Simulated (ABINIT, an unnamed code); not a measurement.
# How the form of the self-energy moves the gap of BaZnBO3F (P-6), part 2 of 2

Wanted: the gap of BaZnBO3F (P-6) under several approximations, with cost.

ABINIT 10.8.3; LDA and many-body steps on it, plane waves. Known limits of the many-body steps: not at the basis limit; d shell near the gap, gap tends to lie low; no spin-orbit coupling; coarse k mesh.

So far. Step 5 (G0W0, Hybertsen-Louie plasmon pole): Against G0W0 in ABINIT (3×3×2 mesh, 92 bands, screening to 114.3 eV, Godby-Needs plasmon pole), the gap moves by +0.239 eV. Step 6 (G0W0, Engel-Farid plasmon pole): Against G0W0 in ABINIT (3×3×2 mesh, 92 bands, screening to 114.3 eV, Godby-Needs plasmon pole), the gap moves by −0.023 eV.

### Step 7. One-shot COHSEX

This step: one-shot COHSEX on LDA, plane waves, norm-conserving pseudopotentials.

run.abi reads:

```
acell 3*1.0 Angstrom
rprim 
  5.065789999979 0.000000000005 0.000000000000
  -2.532894999994 4.387102830216 0.000000000000
  0.000000000000 0.000000000000 4.279990000000
ntypat 5
znucl 56 30 5 8 9
natom 7
typat 1 2 3 4 4 4 5
xred 
  0.000000000000 0.000000000000 0.000000000000
  0.333333333333 0.666666666667 0.500000000000
  0.666666666667 0.333333333333 0.500000000000
  0.386200000000 0.313000000000 0.500000000000
  0.926800000000 0.613800000000 0.500000000000
  0.687000000000 0.073200000000 0.500000000000
  0.333333333333 0.666666666667 0.000000000000
pp_dirpath "pseudos"
pseudos "Ba.upf, Zn.upf, B.upf, O.upf, F.upf"
ecut 36
ngkpt 3 3 2
nshiftk 1
shiftk 0 0 0
kptopt 1
chksymbreak 0
istwfk *1
occopt 1
irdwfk 1
optdriver 4
nband 92
gwcalctyp 7
ecutsigx 36
symsigma 1
nkptgw 2
kptgw 
  0.3333333333 0.3333333333 0.0000000000
  0.0000000000 0.0000000000 0.0000000000
bdgw 
  28 31
  28 31
ecuteps 4.2
irdscr 1
indata_prefix "in"
outdata_prefix "out"
tmpdata_prefix "tmp"
```

Run with:

```bash
> OMP_NUM_THREADS=1 mpirun -n 4 abinit run.abi > log
```

Numbers of over 12 decimals in the logs are rounded to 6 here.

The program printed:

```text
.Version 10.8.3 of ABINIT. v10.8.2 released Aug 2026.

 Symmetries : space group P-6 (#174); Bravais hP (primitive hexag.)
[... echo of the input left out ...]
== DATASET  1 ==================================================================
-   mpi_nproc: 4, omp_nthreads: 1 (-1 if OMP is not activated)

--- !DatasetInfo
iteration_state: {dtset: 1, }
dimensions: {natom: 7, nkpt: 6, mband: 92, nsppol: 1, nspinor: 1, nspden: 1, mpw: 6682, }
cutoff_energies: {ecut:  36.0, pawecutdg:  -1.0, }
[...]
Band     E0 <VxcDFT>   SigX SigC(E0)      Z dSigC/dE  Sig(E)    E-E0       E
[...]
30   6.740 -10.839  -6.266  -3.988   1.000   0.000 -10.254   0.585   7.325
       31   9.153 -12.244  -6.864  -4.440   1.000   0.000 -11.304   0.940  10.092

== END DATASET(S) ==============================================================
================================================================================

 -outvars: echo values of variables after computation  --------
           etotal      0.0000000000E+00
            nband          92
             nkpt           6
          spgroup         174
 [... the other variables as echoed above ...]

 Calculation completed.
```

This step gave:

```
quasiparticle gap on the points computed              : 6.995 eV
starting gap on the mesh                              : 3.590 eV
k of the valence top                                  : 0.3333, 0.3333, 0
k of the conduction bottom                            : 0, 0, 0
least direct quasiparticle gap on the computed points : 7.707 eV
```

Against G0W0 in ABINIT (3×3×2 mesh, 92 bands, screening to 114.3 eV, Godby-Needs plasmon pole), the gap moves by +1.227 eV.

### Step 8. One-shot Hartree-Fock

This step: one-shot Hartree-Fock on LDA, plane waves, norm-conserving pseudopotentials.

run.abi: that of step 7 with these lines changed.

```diff
@@ -29,4 +29,4 @@
 optdriver 4
-nband 92
-gwcalctyp 7
+nband 33
+gwcalctyp 5
 ecutsigx 36
@@ -40,4 +40,4 @@
   28 31
-ecuteps 4.2
-irdscr 1
+ixc_sigma 40
+fftgw 31
 indata_prefix "in"
```

The program printed:

```text
.Version 10.8.3 of ABINIT. v10.8.2 released Aug 2026.

 Symmetries : space group P-6 (#174); Bravais hP (primitive hexag.)
[... echo of the input left out ...]
== DATASET  1 ==================================================================
-   mpi_nproc: 4, omp_nthreads: 1 (-1 if OMP is not activated)

--- !DatasetInfo
iteration_state: {dtset: 1, }
dimensions: {natom: 7, nkpt: 6, mband: 33, nsppol: 1, nspinor: 1, nspden: 1, mpw: 6682, }
cutoff_energies: {ecut:  36.0, pawecutdg:  -1.0, }
[...]
Band     E0 <VxcDFT>   SigX SigC(E0)      Z dSigC/dE  Sig(E)    E-E0       E
[...]
30   6.740 -10.839  -6.266   0.000   1.000   0.000  -6.266   4.573  11.312
       31   9.153 -12.244  -6.864   0.000   1.000   0.000  -6.864   5.380  14.532

== END DATASET(S) ==============================================================
================================================================================

 -outvars: echo values of variables after computation  --------
           etotal      0.0000000000E+00
            nband          33
             nkpt           6
          spgroup         174
 [... the other variables as echoed above ...]

 Calculation completed.
```

Numbers from this step:

| Item | Value |
| --- | --- |
| quasiparticle gap on the points computed | 13.86 eV |
| starting gap on the mesh | 3.590 eV |
| k of the valence top | 0.3333, 0.3333, 0 |
| k of the conduction bottom | 0, 0, 0 |
| least direct quasiparticle gap on the computed points | 14.68 eV |

Against G0W0 in ABINIT (3×3×2 mesh, 92 bands, screening to 114.3 eV, Godby-Needs plasmon pole), the gap moves by +8.094 eV.

### Step 9. Screening, 3×3×2 mesh, 92 bands, screening to 114.3 eV

This step: RPA screening on LDA, plane waves, norm-conserving pseudopotentials.

run.abi: that of step 8 with these lines changed.

```diff
@@ -28,16 +28,14 @@
 irdwfk 1
-optdriver 4
-nband 33
-gwcalctyp 5
-ecutsigx 36
-symsigma 1
-nkptgw 2
-kptgw 
-  0.3333333333 0.3333333333 0.0000000000
-  0.0000000000 0.0000000000 0.0000000000
-bdgw 
-  28 31
-  28 31
-ixc_sigma 40
-fftgw 31
+optdriver 3
+nband 92
+ecuteps 4.2
+inclvkb 2
+awtr 1
+symchi 1
+gwcalctyp 2
+nfreqre 16
+freqremax 40 eV
+nfreqim 8
+spmeth 1
+nomegasf 120
 indata_prefix "in"
```

The program printed:

```text
.Version 10.8.3 of ABINIT. v10.8.2 released Aug 2026.

 Symmetries : space group P-6 (#174); Bravais hP (primitive hexag.)
[... echo of the input left out ...]
== DATASET  1 ==================================================================
-   mpi_nproc: 4, omp_nthreads: 1 (-1 if OMP is not activated)

--- !DatasetInfo
iteration_state: {dtset: 1, }
dimensions: {natom: 7, nkpt: 6, mband: 92, nsppol: 1, nspinor: 1, nspden: 1, mpw: 6682, }
cutoff_energies: {ecut:  36.0, pawecutdg:  -1.0, }
electrons: {nelect:   5.80000000E+01, charge:   0.00000000E+00, occopt:   1.00000000E+00, tsmear:   1.00000000E-02, }

 SCREENING: Calculation of the susceptibility and dielectric matrices

 Based on a program developped by R.W. Godby, V. Olevano, G. Onida, and L. Reining.
 Incorporated in ABINIT by V. Olevano, G.-M. Rignanese, and M. Torrent.
.Using double precision arithmetic ; gwpc =  8

[... cell and pseudopotentials left out ...]
--------------------------------------------------------------------------------

 ==== K-mesh for the wavefunctions ====
 Number of points in the irreducible wedge :     6
[... list of points left out ...]
 Together with  6 symmetry operations and time-reversal symmetry
 yields    18 points in the full Brillouin Zone.

 ==== Q-mesh for the screening function ====
 Number of points in the irreducible wedge :     6
[... list of points left out ...]
 Together with  6 symmetry operations and time-reversal symmetry
 yields    18 points in the full Brillouin Zone.

 setmesh: FFT mesh size selected  =    30x   30x   30
          total number of points  =        27000

 vcoul_init : cutoff-mode = AUXILIARY_FUNCTION
 q-points for optical limit:   1
     1)      0.000010    0.000020    0.000030

- screening: taking advantage of time-reversal symmetry
- Maximum band index for partially occupied states nbvw = 29
- Remaining bands to be divided among processors   nbcw = 63
- Number of bands treated by each node ~15

 Number of electrons calculated from density =   58.0000; Expected =   58.0000
 average of density, n =  0.090357
 r_s =    1.3824
 omega_plasma =   28.9960 [eV]

 calculating chi0 at frequencies [eV] :
  1    0.000000E+00    0.000000E+00
  2    2.666667E+00    0.000000E+00
  3    5.333333E+00    0.000000E+00
[...]
23    0.000000E+00    7.384765E+01
 24    0.000000E+00    1.039783E+02

--------------------------------------------------------------------------------
  q-point number  1        q = ( 0.000000, 0.000000, 0.000000) [r.l.u.]
--------------------------------------------------------------------------------
[... chi0 elements left out ...]
  [... further frequencies ...]

 No. of calculated frequencies >  15, stop printing
 For q-point:  0.000010 0.000020 0.000030
  dielectric constant =   2.9178
  dielectric constant without local fields =   3.2019

  Average fulfillment of the sum rule on Im[epsilon] for q-point    1 :     35.57  [%]
[... wings left out ...]
  q-point number  2        q = ( 0.333333, 0.000000, 0.000000) [r.l.u.]
--------------------------------------------------------------------------------
[... chi0 elements left out ...]
  [... further frequencies ...]

 No. of calculated frequencies >  15, stop printing
  Average fulfillment of the sum rule on Im[epsilon] for q-point    2 :     44.37  [%]

 [... 4 further q-points ...]
```

This step gave:

| Quantity | Value |
| --- | --- |
| ε∞ with local fields, on this mesh, along the program's q direction | 2.918 |
| the same without local fields | 3.202 |
| plasma frequency | 29.00 eV |
| plane waves in the screening matrix | 277 |

### Step 10. G0W0, contour deformation

This step: G0W0 on LDA, plane waves, norm-conserving pseudopotentials.

run.abi: that of step 9 with these lines changed.

```diff
@@ -28,14 +28,16 @@
 irdwfk 1
-optdriver 3
+optdriver 4
 nband 92
+gwcalctyp 2
+ecutsigx 36
+symsigma 1
+nkptgw 2
+kptgw 
+  0.3333333333 0.3333333333 0.0000000000
+  0.0000000000 0.0000000000 0.0000000000
+bdgw 
+  28 31
+  28 31
 ecuteps 4.2
-inclvkb 2
-awtr 1
-symchi 1
-gwcalctyp 2
-nfreqre 16
-freqremax 40 eV
-nfreqim 8
-spmeth 1
-nomegasf 120
+irdscr 1
 indata_prefix "in"
```

The program printed:

```text
.Version 10.8.3 of ABINIT. v10.8.2 released Aug 2026.

 Symmetries : space group P-6 (#174); Bravais hP (primitive hexag.)
[... echo of the input left out ...]
== DATASET  1 ==================================================================
-   mpi_nproc: 4, omp_nthreads: 1 (-1 if OMP is not activated)

--- !DatasetInfo
iteration_state: {dtset: 1, }
dimensions: {natom: 7, nkpt: 6, mband: 92, nsppol: 1, nspinor: 1, nspden: 1, mpw: 6682, }
cutoff_energies: {ecut:  36.0, pawecutdg:  -1.0, }
[...]
Band     E0 <VxcDFT>   SigX SigC(E0)      Z dSigC/dE  Sig(E)    E-E0       E
[...]
31   9.153 -12.244  -6.864  -3.112   0.844  -0.185 -10.330   1.914  11.066
       31   0.000   0.000   0.000  -0.000   0.000   0.000  -0.000  -0.000  -0.000

== END DATASET(S) ==============================================================
================================================================================

 -outvars: echo values of variables after computation  --------
           etotal      0.0000000000E+00
            nband          92
             nkpt           6
          spgroup         174
 [... the other variables as echoed above ...]

 Calculation completed.
```

This step gave:

- G0W0 gap on the points computed: 5.768 eV
- starting gap on the mesh: 3.590 eV
- k of the valence top: 0.3333, 0.3333, 0
- k of the conduction bottom: 0, 0, 0
- least direct G0W0 gap on the computed points: 6.503 eV

Against G0W0 in ABINIT (3×3×2 mesh, 92 bands, screening to 114.3 eV, Godby-Needs plasmon pole), the gap moves by +0.000 eV.

### Step 11. The runs together

| run | mesh | bands | screening cutoff (eV) | DFT gap (eV) | gap on the mesh (eV) | direct (eV) | ε∞ used |
| --- | --- | --- | --- | --- | --- | --- | --- |
| G0W0, Godby-Needs plasmon pole | 3×3×2 | 92 | 114.3 | 3.590 | 5.768 | 6.504 | 2.90 |
| G0W0, Hybertsen-Louie plasmon pole | 3×3×2 | 92 | 114.3 | 3.590 | 6.007 | 6.771 | 2.90 |
| G0W0, Engel-Farid plasmon pole | 3×3×2 | 92 | 114.3 | 3.590 | 5.745 | 6.480 | 2.90 |
| one-shot COHSEX | 3×3×2 | 92 | 114.3 | 3.590 | 6.995 | 7.707 | 2.90 |
| one-shot Hartree-Fock | 3×3×2 | - | - | 3.590 | 13.862 | 14.679 | - |
| G0W0, contour deformation | 3×3×2 | 92 | 114.3 | 3.590 | 5.768 | 6.503 | 2.92 |

### Step 12. Results

* G0W0, Godby-Needs plasmon pole: 5.768 eV
* G0W0, Hybertsen-Louie plasmon pole: 6.007 eV
* G0W0, Engel-Farid plasmon pole: 5.745 eV
* one-shot COHSEX: 6.995 eV
* one-shot Hartree-Fock: 13.862 eV
* G0W0, contour deformation: 5.768 eV
* known limits: not at the basis limit; d shell near the gap, gap tends to lie low; no spin-orbit coupling; coarse k mesh

What this shows: G0W0, Hybertsen-Louie plasmon pole: +0.239 eV against G0W0, Godby-Needs plasmon pole. G0W0, Engel-Farid plasmon pole: −0.023 eV against G0W0, Godby-Needs plasmon pole. One-shot COHSEX: +1.227 eV against G0W0, Godby-Needs plasmon pole. One-shot Hartree-Fock: +8.094 eV against G0W0, Godby-Needs plasmon pole. G0W0, contour deformation: no change against G0W0, Godby-Needs plasmon pole. Bare exchange alone opens the gap to 13.86 eV; against G0W0, correlation takes back 8.09 eV. Static COHSEX lies above G0W0: it lacks the factor Z and overstates the Coulomb hole of the filled states. Bands and cutoff are finite, so the gap is not at the basis limit. The miss can reach some tenths of an eV and take either sign; the mesh is an error of its own. In the G0W0 runs levels were corrected at 2 k points alone, so a gap called «on the mesh» is the least over those, and an edge elsewhere would be missed. The 3×3×2 mesh is coarse for this cell, which bears on the long-range parts of exchange and screening. A d shell, filled or nearly so, lies near the gap. One-shot GW converges very slowly in bands there, not always from below, and on a semilocal start the gap tends to come out low; starts rich in exact exchange can overshoot instead. The many-body steps are scalar-relativistic: spin-orbit coupling is not in them.

[Paths, hosts, dates, memory and timing lines, banners, echoed tables and standing remarks are left out of the program output.]

[Logs are printed without paths, hosts, clocks, repeated set-up lines and the standing remarks that a program may print on its own settings, such as how far it seeks lower states.]

[Runs of the session that timed out or met a known fault of the program may be left out.]

[Hosts, paths, dates, database ids (printed as entryN), source tags and the programs' standing remarks are cut or masked in the printed files.]

[G0W0 gaps are taken among the corrected bands and points alone; a level outside them can change the order at an edge.]

[Where the unnamed code stands beside ABINIT at settings called matched, ABINIT's density can come from a denser mesh and the files from another edition; pairs whose starting gaps differed by over 0.03 eV were left out, so agreement reads better than it is.]
